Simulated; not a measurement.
## Cu (fcc): relaxation for a chemical potential

A reference phase for chemical potentials: Cu (fcc).

Program: an electronic-structure code. Level of theory: plane-wave PAW DFT, PBE; relaxation of a reference phase for chemical potentials; PAW set soft_1. Results are calculated unless marked as measured.

Experimental background.

“Multiple origins of extra electron diffractions in fcc metals” (2023, arxiv:2311.10326) quotes from earlier work for Cu, face-centered cubic (literature value used as simulation input, 300 K): lattice constant a (cubic lattice parameter, quoted experimental value) 3.615 Å [literature value at ambient conditions, used as fixed simulation input].

**1. Starting point**

Symmetry: Fm-3m, No. 225, cubic system. The conventional cell has a = 3.615 Å, b = 3.615 Å, c = 3.615 Å, α = 90.00°, β = 90.00°, γ = 90.00°. Nearest to Cu lie 12 Cu at 2.56 Å.

**2. Reference phase**

Cell and atoms are relaxed together, until forces and stress fall under their thresholds.

Input file pbe/input.yaml:

```yaml
crystal:
  lattice:
    - [0.0, 1.80748, 1.80748]
    - [1.80748, 0.0, 1.80748]
    - [1.80748, 1.80748, 0.0]
  atoms:
    - { symbol: Cu, position: [0.0, 0.0, 0.0] }
basis:
  ecutwfc: 420
  xc_grid: 2
hamiltonian:
  xc: pbe
  pseudopotentials: { kind: paw, paw: { folder: soft_1 } }
kpoints:
  mp_grid: { grid: [18, 18, 18] }
scf:
  occupations: { method: fermi_dirac, width: 0.05 }
  max_iter: 150
output:
  forces: true
  stress: true
relax:
  f_tol: 0.01
  max_steps: 60
  cell: {}
checkpoint:
  write: "../pbe.run"
  compress: false
  write_wavefunctions: false
  write_every: 100000
```

The run is started by

```console
$ dft run input.yaml --threads 2 --pin off --max-ram 7536MiB --backend cpu --events-out ev --progress --plain --runs-dir out
```

Numbers of over 12 decimals in the logs are rounded to 6 here.

Output:

```text
[... repeated set-up lines and file paths are left out, and long positions are rounded to six places ...]
Engine: dft, aarch64-unknown-linux-gnu
Pseudopotentials: kind: paw
Pseudopotential: Cu, paw, valence charge 19, recommended cutoff 420 eV (normal), soft_1/Cu.paw
Functional definition: PBE
  parameter kappa = 0.804
  parameter beta = 0.066725
  exchange = pbe_x(kappa = kappa, mu = beta*pi^2/3)
  correlation = pbe_c(beta = beta)
Crystal: 1 atoms, lattice volume = 11.810 Å³
Basis set: ecut = 420 eV, 259 PW (Γ), exchange–correlation on 36×36×36 points (8 copies of the dense FFT grid, shifted against one another)
Bands: 14, of which v1, the nominal top of the filled ones, is band 10 counted from 1 (9 counted from 0)
Symmetry: 48 space group operations
Space group: Fm-3m (ITA 225), of the structure as read, at distance tolerance 2.3e-5 Å
k-points: 195 of 5832
Non-local potential: Cu, projectors of the file, l = 0: 3, l = 1: 2, l = 2: 3, l = 3: 1
PAW form: soft (Blöchl's): semilocal exchange-correlation on the pseudo side does not see the compensation charge
PAW one-centre angular grid: Cu, 590 points (default); XC on 64 Gauss nodes
Initial density: superposition of atomic densities (chi_scale 0.1, normalization cell)
Initial wavefunctions: pseudopotential atomic-orbital guess
Functional: x = pbe(κ = 0.804, μ = 0.219515), c = pbe(β = 0.066725)
SCF iter   1: F=—  HF=-6626.098189 eV  |F-HF|=—  |Δ(HF+E_count)|=         —  Δρ=2.67e-1  dr2=5.06e0  ethr=3.10e-3  ⟨swp⟩=5.6  Hψ=13374  notcnv=0
preconditioner: auto → none  [metal: Δε(μ)=0.023 eV  Ē_g=15.865 eV  σ=0.050 eV  W_gap=0.11  n_scr=0 (ndim 8)  ℏωp=35.8 eV  f_vac=0.000  D(μ)=0.50/eV (n_scr^D=0)]
SCF iter   2: F=—  HF=-6625.197878 eV  |F-HF|=—  |Δ(HF+E_count)|=   9.00e-1  Δρ=3.30e-2  dr2=9.96e-2  ethr=3.10e-3  ⟨swp⟩=2.8  Hψ=6768  notcnv=0  defer=43
SCF iter   3: F=—  HF=-6625.186785 eV  |F-HF|=—  |Δ(HF+E_count)|=   1.11e-2  Δρ=1.82e-2  dr2=2.71e-2  ethr=5.24e-4  ⟨swp⟩=1.8  Hψ=4067  notcnv=0  defer=43
SCF iter   4: F=—  HF=-6625.184393 eV  |F-HF|=—  |Δ(HF+E_count)|=   2.39e-3  Δρ=9.94e-4  dr2=4.82e-5  ethr=1.43e-4  ⟨swp⟩=2.0  Hψ=3439  notcnv=0  defer=43
SCF iter   5: F=—  HF=-6625.184449 eV  |F-HF|=—  |Δ(HF+E_count)|=   5.61e-5  Δρ=9.84e-5  dr2=2.27e-7  ethr=2.54e-7  ⟨swp⟩=2.0  Hψ=3747  notcnv=0  defer=43
SCF iter   6: F=—  HF=-6625.184449 eV  |F-HF|=—  |Δ(HF+E_count)|=   3.89e-7  Δρ=3.69e-5  dr2=1.04e-7  ethr=5.26e-10  ⟨swp⟩=4.0  Hψ=8133  notcnv=0
SCF iter   7: F=-6625.184449 eV  HF=-6625.184449 eV  |F-HF|=5.28e-11  |Δ(HF+E_count)|=   3.23e-9  Δρ=1.06e-6  dr2=8.36e-11  ethr=5.26e-10  ⟨swp⟩=3.0  Hψ=7239  notcnv=0
SCF 1 converged in 7 iterations: F = -6625.184449 eV  dr2 = 8.36e-11
  greatest PAW one-centre occupation: 1.000 electrons in one spin orbital (limit 2), on the Cu atom at site 0 (counted from 0), in its partial waves of l = 0
relax step   1: F+E_penalty+E_count = -6625.18444902 eV  Δ(F+E_penalty+E_count) = +0.000e0 eV  max|allowed force component| = 0.000e0 eV/Å  Δτ_max = 0.0000 Å  P = +1.771 GPa  Ω = 11.810 Å³  (7 SCF iters, dr2 threshold 1.00e-7 eV, accepted)
[... the SCF cycles and remarks between the steps are left out from here to the last step ...]
relax step   2: F+E_penalty+E_count = -6625.18498828 eV  Δ(F+E_penalty+E_count) = -5.393e-4 eV  max|allowed force component| = 0.000e0 eV/Å  Δτ_max = 0.0000 Å  P = +0.882 GPa  Ω = 11.882 Å³  energy of the carried Pulay correction = -5.505e-5 eV  (6 SCF iters, dr2 threshold 1.00e-7 eV, accepted)
relax step   3: F+E_penalty+E_count = -6625.18513598 eV  Δ(F+E_penalty+E_count) = -1.477e-4 eV  max|allowed force component| = 0.000e0 eV/Å  Δτ_max = 0.0000 Å  P = +0.021 GPa  Ω = 11.954 Å³  energy of the carried Pulay correction = -1.101e-4 eV  (6 SCF iters, dr2 threshold 1.00e-7 eV, accepted)
Initial wavefunctions: pseudopotential atomic-orbital guess (no wavefunctions were taken with the density)
iter 1 solved again at ethr=2.90e-8 eV; its pass at ethr=3.10e-3 eV (dr2=5.52e-6 eV) is discarded
SCF iter   1: F=—  HF=-6625.184458 eV  |F-HF|=—  |Δ(HF+E_count)|=         —  Δρ=1.47e-3  dr2=5.46e-6  ethr=2.90e-8  ⟨swp⟩=2.9  Hψ=20498  notcnv=0
SCF iter   2: F=—  HF=-6625.185048 eV  |F-HF|=—  |Δ(HF+E_count)|=   5.90e-4  Δρ=7.37e-4  dr2=1.34e-6  ethr=2.87e-8  ⟨swp⟩=1.2  Hψ=2776  notcnv=0
SCF iter   3: F=—  HF=-6625.185240 eV  |F-HF|=—  |Δ(HF+E_count)|=   1.91e-4  Δρ=2.67e-5  dr2=2.60e-8  ethr=7.05e-9  ⟨swp⟩=1.3  Hψ=2779  notcnv=0
SCF iter   4: F=—  HF=-6625.185240 eV  |F-HF|=—  |Δ(HF+E_count)|=   1.01e-7  Δρ=4.70e-6  dr2=3.71e-10  ethr=1.37e-10  ⟨swp⟩=2.1  Hψ=3718  notcnv=0
SCF iter   5: F=—  HF=-6625.185240 eV  |F-HF|=—  |Δ(HF+E_count)|=   5.46e-9  Δρ=9.26e-7  dr2=4.35e-11  ethr=1.95e-12  ⟨swp⟩=2.3  Hψ=4121  notcnv=0
SCF iter   6: F=-6625.185240 eV  HF=-6625.185240 eV  |F-HF|=1.82e-12  |Δ(HF+E_count)|=  9.09e-11  Δρ=1.08e-7  dr2=5.17e-13  ethr=1.00e-12  ⟨swp⟩=4.0  Hψ=8332  notcnv=0
SCF 4 converged in 6 iterations: F = -6625.185240 eV  dr2 = 5.17e-13
relax step   4: F+E_penalty+E_count = -6625.18523962 eV  Δ(F+E_penalty+E_count) = -1.036e-4 eV  max|allowed force component| = 0.000e0 eV/Å  Δτ_max = 0.0000 Å  P = +0.010 GPa  Ω = 11.954 Å³  stress off target by 1.04e-2 GPa  SCF on the basis re-selected at this cell (its energy is not comparable with the rows above)  (6 SCF iters)
basis re-selected at this cell: Δ(F+E_penalty+E_count) = -1.036e-4 eV, ΔP = -0.011 GPa vs the last step (what re-selecting the basis moved, of the pressure what is left beyond the Pulay correction that the steps carried, after the strain that the cell walked [...]
SCF converged after 6 iterations
Free energy (F): -6625.185240 eV
Harris-Foulkes:  -6625.185240 eV  (|F-HF|=1.82e-12)
Internal energy: -6625.182645 eV  (E = F + TS)
E sigma→0 (E₀):  -6625.183942 eV
Entropy (-TS):   -0.002595 eV (-2.595 meV/atom)
Fermi energy:    16.077242 eV
--- Per-component energies (eV) ---
  E_band       = -371.357459
  E_kinetic    = 261.549150
  E_local      = -4526.728599  (includes V_loc(G=0)·N_el)
  E_nonlocal   = 889.972781
  E_hartree    = 1917.116874
  E_xc         = -68.906584
  E_vxc        = -88.971049  (∫ρ·V_xc dr)
  E_paw        = -1815.009869  (= ΣΔE_a)
  E_vpaw       = -741.414293  (= ΣTr[D̂ρ^β])
  E_aug_tail   = 0.000861  (compensation charges beyond the density's cutoff)
  E_ewald      = -3283.177259
  E_smearing   = -0.002595  (= −TS)
  E_closure    = 0.000000  (closes the sum)
  Σ components = -6625.185240   (vs F -6625.185240, Δ=0.00e0)
--- Forces (eV/Å), atoms counted from 1 ---
  atom   1  Cu    -0.00000000     0.00000000    -0.00000000
  max |Σ_I F_I| component: 4.52e-32 eV/Å
--- Stress (GPa, compression-positive) ---
        0.010401       0.000000       0.000000
        0.000000       0.010401      -0.000000
        0.000000      -0.000000       0.010401
  P = ⅓ Tr σ = 0.0104 GPa (0.104 kbar)
--- Relaxed structure (3 steps of the walk, 3 accepted, 1 SCFs on fresh bases) ---
  F+E_penalty+E_count = -6625.18523962 eV   max|allowed force component| = 0.000e0 eV/Å   (the final SCF, on the basis selected at the relaxed cell)
  cell:  # Å, volume = 11.9543 Å³
    - [0, 1.814809, 1.814809]
    - [1.814809, 0, 1.814809]
    - [1.814809, 1.814809, 0]
  atoms:
    - { symbol: Cu, position: [0.0, 0.0, 0.0] }
```

It took 5.2 s on 2 threads of Arm Neoverse V2, shared host; peak memory 0.29 GiB; 7 s of CPU time.

Step by step:

| step | energy less that of the first step (eV) | largest force component (eV/Å) | pressure (GPa) | volume (Å³) |
| --- | --- | --- | --- | --- |
| 1 | 0.0000 | 0.0000 | 1.77 | 11.81 |
| 2 | -0.0005 | 0.0000 | 0.88 | 11.88 |
| 3 | -0.0007 | 0.0000 | 0.02 | 11.95 |
| 4* | -0.0008 | 0.0000 | 0.01 | 11.95 |

Relaxation steps marked * repeat the geometry before them on a plane-wave basis chosen anew for their cell, so energy and pressure can jump there.

| conventional cell, symmetrised | before | after | change |
| --- | --- | --- | --- |
| a (Å) | 3.615 | 3.630 | +0.4 % |
| b (Å) | 3.615 | 3.630 | +0.4 % |
| c (Å) | 3.615 | 3.630 | +0.4 % |
| volume (Å³/atom) | 11.81 | 11.95 | +1.2 % |

The relaxed structure:

```cif
data_structure
_symmetry_space_group_name_H-M 'P 1'
_symmetry_Int_Tables_number 1
_cell_length_a 2.5665
_cell_length_b 2.5665
_cell_length_c 2.5665
_cell_angle_alpha 60.000
_cell_angle_beta 60.000
_cell_angle_gamma 60.000
_cell_volume 11.95
loop_
_atom_site_label
_atom_site_type_symbol
_atom_site_fract_x
_atom_site_fract_y
_atom_site_fract_z
_atom_site_occupancy
Cu1 Cu 0.00000 0.00000 0.00000 1
```

Numbers from this step:

| Property | Result |
| --- | --- |
| energy per atom on the program's zero | -6625.1839 eV |

The relaxation ends with a pressure of 0.01 GPa.

**3. Results**

| Property | Result |
| --- | --- |
| volume per atom, start and end | 11.81 and 11.95 Å³ |
| cell vectors at the end, lengths | 2.567, 2.567, 2.567 Å |

What this shows: The cell grew by 1.2 % in volume. The energy per atom is on the program's own zero and has a meaning only in differences between runs alike.

Computed beside measured:

| quantity | measured | PBE |
| --- | --- | --- |
| lattice constant a (Å) | 3.615 | 3.630 (+0.4 %) |

Measured values from arxiv:2311.10326 (2023).

How well it matches: The lattice constant a is off by +0.4 %: good agreement. The grades are ours: good and fair within 0.7 and 1.5 % for the lattice constant a. For lattice constants the calculation has a static lattice, without zero-point motion or thermal expansion (measured at up to 300 K). As a rule both would widen the computed cell, so the excess over experiment is if anything larger than shown.

[Logs are printed without paths, hosts, clocks, repeated set-up lines and the standing remarks that a program may print on its own settings, such as how far it seeks lower states.]

[Elemental Th, Pa, Ac and Ra were run at their measured lattice, without relaxation.]

[Hosts, paths, dates, database ids (printed as entryN), source tags and the programs' standing remarks are cut or masked in the printed files.]
